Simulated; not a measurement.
**Ba2FeMoO6: which magnetic order is lowest**

A self-consistent run ends on one state, which hangs on the start. Several orders of Ba2FeMoO6 are therefore started and their energies compared.

Method: PBE with U = 4.5 eV on Fe d and U = 2 eV on Mo d; plane-wave spin-polarised DFT, collinear, default PAW files, self-consistent single point.

Report form: the programs' logs are mostly left out.

In doubt: couplings from runs with rigid moments are approximate, which bears on exchange couplings and what follows from them.

### Step 1. Starting point

It takes space group Fm-3m (No. 225, cubic). The conventional cell has a = 8.069 Å, b = 8.069 Å, c = 8.069 Å, α = 90.00°, β = 90.00°, γ = 90.00°. Ba has 12 O at 2.85 Å nearest. Nearest to Fe lie 6 O at 2.07 Å. Nearest to Mo lie 6 O at 1.96 Å. Nearest to O lie 1 Mo at 1.96 Å and 1 Fe at 2.07 Å and 4 Ba at 2.85 Å. Farther neighbours and most contacts between anions are not listed.

Coordinates:

```cif
data_structure
_symmetry_space_group_name_H-M 'Fm-3m'
_symmetry_Int_Tables_number 225
_cell_length_a 8.0690
_cell_length_b 8.0690
_cell_length_c 8.0690
_cell_angle_alpha 90.000
_cell_angle_beta 90.000
_cell_angle_gamma 90.000
_cell_volume 525.36
loop_
_atom_site_label
_atom_site_type_symbol
_atom_site_symmetry_multiplicity
_atom_site_Wyckoff_symbol
_atom_site_fract_x
_atom_site_fract_y
_atom_site_fract_z
_atom_site_occupancy
Ba1 Ba 8 c 0.25000 0.75000 0.75000 1
Fe1 Fe 4 b 0.50000 0.00000 0.00000 1
Mo1 Mo 4 a 0.00000 0.00000 0.00000 1
O1 O 24 e 0.24320 0.00000 0.00000 1
```

### Step 2. Order 1, typed as ferro ++

A self-consistent run from these starting moments shows which magnetic state they lead to.

All moments start parallel, the simplest order.

Input file input.yaml:

```yaml
crystal:
  lattice:
    - [0.0, 4.0345, 4.0345]
    - [4.0345, 0.0, 4.0345]
    - [4.0345, 4.0345, 0.0]
  atoms:
    - { symbol: Ba, position: [0.25, 0.25, 0.25] }
    - { symbol: Ba, position: [0.75, 0.75, 0.75] }
    - { symbol: Fe, position: [0.5, 0.5, 0.5], spin: 4.0 }
    - { symbol: Mo, position: [0.0, 0.0, 0.0], spin: 2.0 }
    - { symbol: O, position: [0.7568, 0.2432, 0.2432] }
    - { symbol: O, position: [0.2432, 0.7568, 0.2432] }
    - { symbol: O, position: [0.2432, 0.7568, 0.7568] }
    - { symbol: O, position: [0.7568, 0.2432, 0.7568] }
    - { symbol: O, position: [0.2432, 0.2432, 0.7568] }
    - { symbol: O, position: [0.7568, 0.7568, 0.2432] }
magnetization:
  spin_polarized: true
kpoints:
  mp_grid: { grid: [8, 8, 8] }
hamiltonian:
  xc: pbe
  hubbard:
    sites:
      - { species: Fe, l: d, u_eff: 4.5 }
      - { species: Mo, l: d, u_eff: 2.0 }
scf:
  occupations: { method: fermi_dirac, width: 0.05 }
checkpoint:
  write: ground.run
  compress: false
  write_wavefunctions: false
  write_every: 100000
```

Started as:

```sh
$ dft run input.yaml --threads 8 --pin off --max-ram 15360MiB --backend cpu --events-out ev --progress --plain --runs-dir out
```

It took 3.6 min on 8 threads of Arm Neoverse V2, shared host; peak memory 5.4 GiB; 28 min of CPU time.

Site moment by atom:

```
atom  site moment (μB)
 Ba1              0.00
 Ba2              0.00
 Fe3              3.44
 Mo4              0.01
  O5              0.04
  O6              0.03
  O7              0.04
  O8              0.03
  O9              0.04
 O10              0.04
```

The run ends ferromagnetic, with moments up to 3.44 μB; some typed moments fell under 0.15 μB.

### Step 3. Start 2: antiferro q=(0,0,1/2) +−+−

Wavevectors q are in fractions of the reciprocal vectors of the first cell as typed.

Now an order with opposed moments, at the same cutoff and smearing.

The shells start from the occupation matrices of the lowest run so far, in the hope that the orders share one orbital state.

This order needs a doubled cell of 20 atoms.

Input file input.yaml:

```yaml
crystal:
  lattice:
    - [0.0, 4.0345, 4.0345]
    - [4.0345, 0.0, 4.0345]
    - [8.069, 8.069, 0.0]
  atoms:
    - { symbol: Ba, position: [0.25, 0.25, 0.125] }
    - { symbol: Ba, position: [0.25, 0.25, 0.625] }
    - { symbol: Ba, position: [0.75, 0.75, 0.375] }
    - { symbol: Ba, position: [0.75, 0.75, 0.875] }
    - { symbol: Fe, position: [0.5, 0.5, 0.25], spin: 4.0 }
    - { symbol: Fe, position: [0.5, 0.5, 0.75], spin: -4.0 }
    - { symbol: Mo, position: [0.0, 0.0, 0.0], spin: 2.0 }
    - { symbol: Mo, position: [0.0, 0.0, 0.5], spin: -2.0 }
    - { symbol: O, position: [0.7568, 0.2432, 0.1216] }
    - { symbol: O, position: [0.7568, 0.2432, 0.6216] }
    - { symbol: O, position: [0.2432, 0.7568, 0.1216] }
    - { symbol: O, position: [0.2432, 0.7568, 0.6216] }
    - { symbol: O, position: [0.2432, 0.7568, 0.3784] }
    - { symbol: O, position: [0.2432, 0.7568, 0.8784] }
    - { symbol: O, position: [0.7568, 0.2432, 0.3784] }
    - { symbol: O, position: [0.7568, 0.2432, 0.8784] }
    - { symbol: O, position: [0.2432, 0.2432, 0.3784] }
    - { symbol: O, position: [0.2432, 0.2432, 0.8784] }
    - { symbol: O, position: [0.7568, 0.7568, 0.1216] }
    - { symbol: O, position: [0.7568, 0.7568, 0.6216] }
magnetization:
  spin_polarized: true
kpoints:
  mp_grid: { grid: [8, 8, 4] }
hamiltonian:
  xc: pbe
  hubbard:
    occupation_matrices:
      a2_more:
        matrix:
          - [0.9882, -0.0005, 0.0, -0.0004, 0.0]
          - [-0.0005, 0.9939, 0.0, -0.0008, 0.0]
          - [0.0, 0.0, 0.9909, 0.0, -0.0033]
          - [-0.0004, -0.0008, 0.0, 0.9878, 0.0]
          - [0.0, 0.0, -0.0033, 0.0, 0.9909]
      a2_less:
        matrix:
          - [0.1218, -0.0038, 0.0, -0.0048, 0.0]
          - [-0.0038, 0.0449, 0.0, -0.0067, 0.0]
          - [0.0, 0.0, 0.4844, 0.0, 0.4368]
          - [-0.0048, -0.0067, 0.0, 0.1162, 0.0]
          - [0.0, 0.0, 0.4368, 0.0, 0.4844]
      a3_more:
        matrix:
          - [0.4263, 0.0002, 0.0, 0.0006, 0.0]
          - [0.0002, 0.3998, 0.0, 0.0003, 0.0]
          - [0.0, 0.0, 0.4017, 0.0, 0.0001]
          - [0.0006, 0.0003, 0.0, 0.427, 0.0]
          - [0.0, 0.0, 0.0001, 0.0, 0.4017]
      a3_less:
        matrix:
          - [0.4015, -0.0001, 0.0, 0.0002, 0.0]
          - [-0.0001, 0.3896, 0.0, -0.0002, 0.0]
          - [0.0, 0.0, 0.4315, 0.0, 0.0182]
          - [0.0002, -0.0002, 0.0, 0.4018, 0.0]
          - [0.0, 0.0, 0.0182, 0.0, 0.4315]
    sites:
      - { site: 4, l: d, u_eff: 4.5, starting_ns: [{ spin: up, occupation_matrix: a2_more }, { spin: down, occupation_matrix: a2_less }] }
      - { site: 5, l: d, u_eff: 4.5, starting_ns: [{ spin: up, occupation_matrix: a2_less }, { spin: down, occupation_matrix: a2_more }] }
      - { site: 6, l: d, u_eff: 2.0, starting_ns: [{ spin: up, occupation_matrix: a3_more }, { spin: down, occupation_matrix: a3_less }] }
      - { site: 7, l: d, u_eff: 2.0, starting_ns: [{ spin: up, occupation_matrix: a3_less }, { spin: down, occupation_matrix: a3_more }] }
scf:
  occupations: { method: fermi_dirac, width: 0.05 }
  lower_state_search: "off"
checkpoint:
  write: ground.run
  compress: false
  write_wavefunctions: false
  write_every: 100000
```

It took 2.3 min on 8 threads; peak memory 5.5 GiB; 18 min of CPU time.

Site moment by atom:

```
atom  site moment (μB)
 Ba1              0.00
 Ba2              0.00
 Ba3              0.00
 Ba4              0.00
 Fe5              3.43
 Fe6             -3.43
 Mo7              0.00
 Mo8              0.00
  O9              0.03
 O10             -0.03
 O11              0.03
 O12             -0.03
 O13              0.03
 O14             -0.03
 O15              0.03
 O16             -0.03
 O17              0.03
 O18             -0.03
 O19              0.03
 O20             -0.03
```

The run ends antiferromagnetic, with moments up to 3.43 μB; some typed moments fell under 0.15 μB, 1.45 meV an atom below the first run in free energy.

### Step 4. Order 3, typed as antiferro q=(0,1/2,1/2) +−+−

To compare like with like, the orbital state of the lowest run so far is carried over.

The cell is doubled to 20 atoms to hold this order.

This run holds the same structure in another cell (b 5.706 → 11.411 Å, c 11.411 → 9.882 Å, α 60.0 → 30.0°, β 60.0 → 54.7°).

Input file input.yaml:

```yaml
crystal:
  lattice:
    - [0.0, 4.0345, 4.0345]
    - [8.069, 0.0, 8.069]
    - [8.069, 4.0345, 4.0345]
  atoms:
    - { symbol: Ba, position: [0.25, 0.0, 0.25] }
    - { symbol: Ba, position: [0.25, 0.5, 0.25] }
    - { symbol: Ba, position: [0.75, 0.0, 0.75] }
    - { symbol: Ba, position: [0.75, 0.5, 0.75] }
    - { symbol: Fe, position: [0.5, 0.0, 0.5], spin: 4.0 }
    - { symbol: Fe, position: [0.5, 0.5, 0.5], spin: -4.0 }
    - { symbol: Mo, position: [0.0, 0.0, 0.0], spin: 2.0 }
    - { symbol: Mo, position: [0.0, 0.5, 0.0], spin: -2.0 }
    - { symbol: O, position: [0.7568, 0.0, 0.2432] }
    - { symbol: O, position: [0.7568, 0.5, 0.2432] }
    - { symbol: O, position: [0.2432, 0.2568, 0.2432] }
    - { symbol: O, position: [0.2432, 0.7568, 0.2432] }
    - { symbol: O, position: [0.2432, 0.0, 0.7568] }
    - { symbol: O, position: [0.2432, 0.5, 0.7568] }
    - { symbol: O, position: [0.7568, 0.7432, 0.7568] }
    - { symbol: O, position: [0.7568, 0.2432, 0.7568] }
    - { symbol: O, position: [0.2432, 0.7432, 0.7568] }
    - { symbol: O, position: [0.2432, 0.2432, 0.7568] }
    - { symbol: O, position: [0.7568, 0.2568, 0.2432] }
    - { symbol: O, position: [0.7568, 0.7568, 0.2432] }
magnetization:
  spin_polarized: true
kpoints:
  mp_grid: { grid: [8, 4, 8] }
hamiltonian:
  xc: pbe
  hubbard:
    occupation_matrices:
      a2_more:
        matrix:
          - [0.9875, -0.0005, 0.0, -0.0004, 0.0]
          - [-0.0005, 0.9935, 0.0, -0.0008, 0.0]
          - [0.0, 0.0, 0.9909, 0.0, -0.0032]
          - [-0.0004, -0.0008, 0.0, 0.9871, 0.0]
          - [0.0, 0.0, -0.0032, 0.0, 0.9909]
      a2_less:
        matrix:
          - [0.1243, -0.0041, -0.0001, -0.005, -0.0005]
          - [-0.0041, 0.0456, -0.0086, -0.007, -0.0086]
          - [-0.0001, -0.0086, 0.484, -0.0006, 0.437]
          - [-0.005, -0.007, -0.0006, 0.1185, -0.0004]
          - [-0.0005, -0.0086, 0.437, -0.0004, 0.484]
      a3_more:
        matrix:
          - [0.4145, 0.0, 0.0, 0.0004, 0.0]
          - [0.0, 0.3947, -0.0002, 0.0, -0.0002]
          - [0.0, -0.0002, 0.4163, 0.0, 0.0095]
          - [0.0004, 0.0, 0.0, 0.4149, 0.0]
          - [0.0, -0.0002, 0.0095, 0.0, 0.4163]
      a3_less:
        matrix:
          - [0.4145, 0.0, 0.0, 0.0004, 0.0]
          - [0.0, 0.3946, -0.0002, 0.0, -0.0002]
          - [0.0, -0.0002, 0.4163, 0.0, 0.0095]
          - [0.0004, 0.0, 0.0, 0.4149, 0.0]
          - [0.0, -0.0002, 0.0095, 0.0, 0.4163]
    sites:
      - { site: 4, l: d, u_eff: 4.5, starting_ns: [{ spin: up, occupation_matrix: a2_more }, { spin: down, occupation_matrix: a2_less }] }
      - { site: 5, l: d, u_eff: 4.5, starting_ns: [{ spin: up, occupation_matrix: a2_less }, { spin: down, occupation_matrix: a2_more }] }
      - { site: 6, l: d, u_eff: 2.0, starting_ns: [{ spin: up, occupation_matrix: a3_more }, { spin: down, occupation_matrix: a3_less }] }
      - { site: 7, l: d, u_eff: 2.0, starting_ns: [{ spin: up, occupation_matrix: a3_less }, { spin: down, occupation_matrix: a3_more }] }
scf:
  occupations: { method: fermi_dirac, width: 0.05 }
  lower_state_search: "off"
checkpoint:
  write: ground.run
  compress: false
  write_wavefunctions: false
  write_every: 100000
```

Elapsed: 80 s, on 8 threads; peak memory 5.7 GiB.

Site moment by atom:

```
atom  site moment (μB)
 Ba1              0.00
 Ba2              0.00
 Ba3              0.00
 Ba4              0.00
 Fe5              3.44
 Fe6             -3.44
 Mo7              0.00
 Mo8              0.00
  O9              0.03
 O10             -0.03
 O11              0.03
 O12             -0.03
 O13              0.03
 O14             -0.03
 O15              0.03
 O16             -0.03
 O17              0.03
 O18             -0.03
 O19              0.03
 O20             -0.03
```

The run ends antiferromagnetic, with moments up to 3.44 μB; some typed moments fell under 0.15 μB, 0.566 meV an atom below the first run in free energy.

### Step 5. Run 4 (antiferro q=(0,1/2,1/2) +−−+)

The shells start from the occupation matrices of the lowest run so far, in the hope that the orders share one orbital state.

This order needs a doubled cell of 20 atoms.

input.yaml, as its differences from that of step 4:

```diff
@@ -12,4 +12,4 @@
     - { symbol: Fe, position: [0.5, 0.5, 0.5], spin: -4.0 }
-    - { symbol: Mo, position: [0.0, 0.0, 0.0], spin: 2.0 }
-    - { symbol: Mo, position: [0.0, 0.5, 0.0], spin: -2.0 }
+    - { symbol: Mo, position: [0.0, 0.0, 0.0], spin: -2.0 }
+    - { symbol: Mo, position: [0.0, 0.5, 0.0], spin: 2.0 }
     - { symbol: O, position: [0.7568, 0.0, 0.2432] }
@@ -65,4 +65,4 @@
       - { site: 5, l: d, u_eff: 4.5, starting_ns: [{ spin: up, occupation_matrix: a2_less }, { spin: down, occupation_matrix: a2_more }] }
-      - { site: 6, l: d, u_eff: 2.0, starting_ns: [{ spin: up, occupation_matrix: a3_more }, { spin: down, occupation_matrix: a3_less }] }
-      - { site: 7, l: d, u_eff: 2.0, starting_ns: [{ spin: up, occupation_matrix: a3_less }, { spin: down, occupation_matrix: a3_more }] }
+      - { site: 6, l: d, u_eff: 2.0, starting_ns: [{ spin: up, occupation_matrix: a3_less }, { spin: down, occupation_matrix: a3_more }] }
+      - { site: 7, l: d, u_eff: 2.0, starting_ns: [{ spin: up, occupation_matrix: a3_more }, { spin: down, occupation_matrix: a3_less }] }
 scf:
```

Run time: 84 s. Hardware: 8 threads; peak memory 5.7 GiB.

The run ends antiferromagnetic, with moments up to 3.44 μB; some typed moments fell under 0.15 μB, 0.566 meV an atom below the first run in free energy.

### Step 6. Order 5, typed as ferri +−

The shells start from the occupation matrices of the lowest run so far, in the hope that the orders share one orbital state.

Input file input.yaml:

```yaml
crystal:
  lattice:
    - [0.0, 4.0345, 4.0345]
    - [4.0345, 0.0, 4.0345]
    - [4.0345, 4.0345, 0.0]
  atoms:
    - { symbol: Ba, position: [0.25, 0.25, 0.25] }
    - { symbol: Ba, position: [0.75, 0.75, 0.75] }
    - { symbol: Fe, position: [0.5, 0.5, 0.5], spin: 4.0 }
    - { symbol: Mo, position: [0.0, 0.0, 0.0], spin: -2.0 }
    - { symbol: O, position: [0.7568, 0.2432, 0.2432] }
    - { symbol: O, position: [0.2432, 0.7568, 0.2432] }
    - { symbol: O, position: [0.2432, 0.7568, 0.7568] }
    - { symbol: O, position: [0.7568, 0.2432, 0.7568] }
    - { symbol: O, position: [0.2432, 0.2432, 0.7568] }
    - { symbol: O, position: [0.7568, 0.7568, 0.2432] }
magnetization:
  spin_polarized: true
kpoints:
  mp_grid: { grid: [8, 8, 8] }
hamiltonian:
  xc: pbe
  hubbard:
    occupation_matrices:
      a2_more:
        matrix:
          - [0.9875, -0.0005, 0.0, -0.0004, 0.0]
          - [-0.0005, 0.9935, 0.0, -0.0008, 0.0]
          - [0.0, 0.0, 0.9909, 0.0, -0.0032]
          - [-0.0004, -0.0008, 0.0, 0.9871, 0.0]
          - [0.0, 0.0, -0.0032, 0.0, 0.9909]
      a2_less:
        matrix:
          - [0.1243, -0.0041, -0.0001, -0.005, -0.0005]
          - [-0.0041, 0.0456, -0.0086, -0.007, -0.0086]
          - [-0.0001, -0.0086, 0.484, -0.0006, 0.437]
          - [-0.005, -0.007, -0.0006, 0.1185, -0.0004]
          - [-0.0005, -0.0086, 0.437, -0.0004, 0.484]
      a3_more:
        matrix:
          - [0.4145, 0.0, 0.0, 0.0004, 0.0]
          - [0.0, 0.3947, -0.0002, 0.0, -0.0002]
          - [0.0, -0.0002, 0.4163, 0.0, 0.0095]
          - [0.0004, 0.0, 0.0, 0.4149, 0.0]
          - [0.0, -0.0002, 0.0095, 0.0, 0.4163]
      a3_less:
        matrix:
          - [0.4145, 0.0, 0.0, 0.0004, 0.0]
          - [0.0, 0.3946, -0.0002, 0.0, -0.0002]
          - [0.0, -0.0002, 0.4163, 0.0, 0.0095]
          - [0.0004, 0.0, 0.0, 0.4149, 0.0]
          - [0.0, -0.0002, 0.0095, 0.0, 0.4163]
    sites:
      - { site: 2, l: d, u_eff: 4.5, starting_ns: [{ spin: up, occupation_matrix: a2_more }, { spin: down, occupation_matrix: a2_less }] }
      - { site: 3, l: d, u_eff: 2.0, starting_ns: [{ spin: up, occupation_matrix: a3_less }, { spin: down, occupation_matrix: a3_more }] }
scf:
  occupations: { method: fermi_dirac, width: 0.05 }
  lower_state_search: "off"
checkpoint:
  write: ground.run
  compress: false
  write_wavefunctions: false
  write_every: 100000
```

It took 52 s on 8 threads; peak memory 3.1 GiB.

The run ends ferromagnetic, with moments up to 3.44 μB; some typed moments fell under 0.15 μB.

### Step 7. Order 6, typed as ferro ++

An open shell under U can end in several orbital states, so this order is run again from the occupation matrices of the lowest run so far.

input.yaml, as its differences from that of step 6:

```diff
@@ -9,3 +9,3 @@
     - { symbol: Fe, position: [0.5, 0.5, 0.5], spin: 4.0 }
-    - { symbol: Mo, position: [0.0, 0.0, 0.0], spin: -2.0 }
+    - { symbol: Mo, position: [0.0, 0.0, 0.0], spin: 2.0 }
     - { symbol: O, position: [0.7568, 0.2432, 0.2432] }
@@ -54,3 +54,3 @@
       - { site: 2, l: d, u_eff: 4.5, starting_ns: [{ spin: up, occupation_matrix: a2_more }, { spin: down, occupation_matrix: a2_less }] }
-      - { site: 3, l: d, u_eff: 2.0, starting_ns: [{ spin: up, occupation_matrix: a3_less }, { spin: down, occupation_matrix: a3_more }] }
+      - { site: 3, l: d, u_eff: 2.0, starting_ns: [{ spin: up, occupation_matrix: a3_more }, { spin: down, occupation_matrix: a3_less }] }
 scf:
```

Elapsed: 54 s, on 8 threads; peak memory 3.1 GiB.

The run ends ferromagnetic, with moments up to 3.44 μB; some typed moments fell under 0.15 μB.

It ends on the same state as the earlier run of this order.

### Step 8. Energies of the orders

Lowest of the starts tried; no proof of the ground state; magnetic atoms are those with over 0.25 μB in the lowest state with moments; «order kept» is no where a typed moment turned over or fell under 0.15 μB. Ranking, by row:

```
                 typed order        final state  order kept  energy over the lowest (meV an atom)  energy (meV a magnetic atom)  largest moment (μB)  net moment (μB a cell)  atoms
  antiferro q=(0,0,1/2) +-+-  antiferromagnetic          no                                     0                             0                3.435                       0     20
antiferro q=(0,1/2,1/2) +--+  antiferromagnetic          no                                 0.885                         8.852                 3.44                       0     20
antiferro q=(0,1/2,1/2) +-+-  antiferromagnetic          no                                 0.885                         8.852                 3.44                       0     20
                    ferro ++      ferromagnetic          no                                 1.451                         14.51                3.442                       4     10
                    ferri +-      ferromagnetic          no                                 1.452                         14.52                3.442                       4     10
```

### Step 9. Results

```yaml
lowest_state_found: antiferromagnetic (typed antiferro q=(0,0,1/2) +−+−)
largest_site_moment_in_that_state: 3.43 μB
net_moment_a_cell_in_that_state: 0 μB
next_state: antiferromagnetic, 8.85 meV a magnetic atom higher
```

Of the runs that finished, the antiferromagnetic state from the start «antiferro q=(0,0,1/2) +−+−» lies lowest, with moments up to 3.43 μB, 8.9 meV a magnetic atom below the next, another antiferromagnetic state. A coupling run on the lowest state with moments reads a negative rotation (-0.36 meV a cell at q = (-0.50, 0.00, 0.00) of its cell, a point of a coarse mesh), so another order, collinear or not, may lie lower; for orders in the ranking the self-consistent energies outweigh this reading.

What this leaves open: Only 3 distinct end states were reached, which is no proof of the ground state: further patterns and wavevectors are not in the ranking. The cell is a database entry; whether it is the phase that this substance takes at low temperature was not checked, so the results belong to this structure alone. The program's own search for lower states was off in the run that this rests on.

[Logs and program files are shortened in this print: banners, set-up blocks, solver, clock and traceback lines can be left out without a mark of their own.]

[Logs are printed without paths, hosts, clocks, repeated set-up lines and the standing remarks that a program may print on its own settings, such as how far it seeks lower states.]

[Hosts, paths, dates, database ids (printed as entryN), source tags and the programs' standing remarks are cut or masked in the printed files.]

[Where a cell is said to come from a database of computed structures, the database is the Materials Project.]
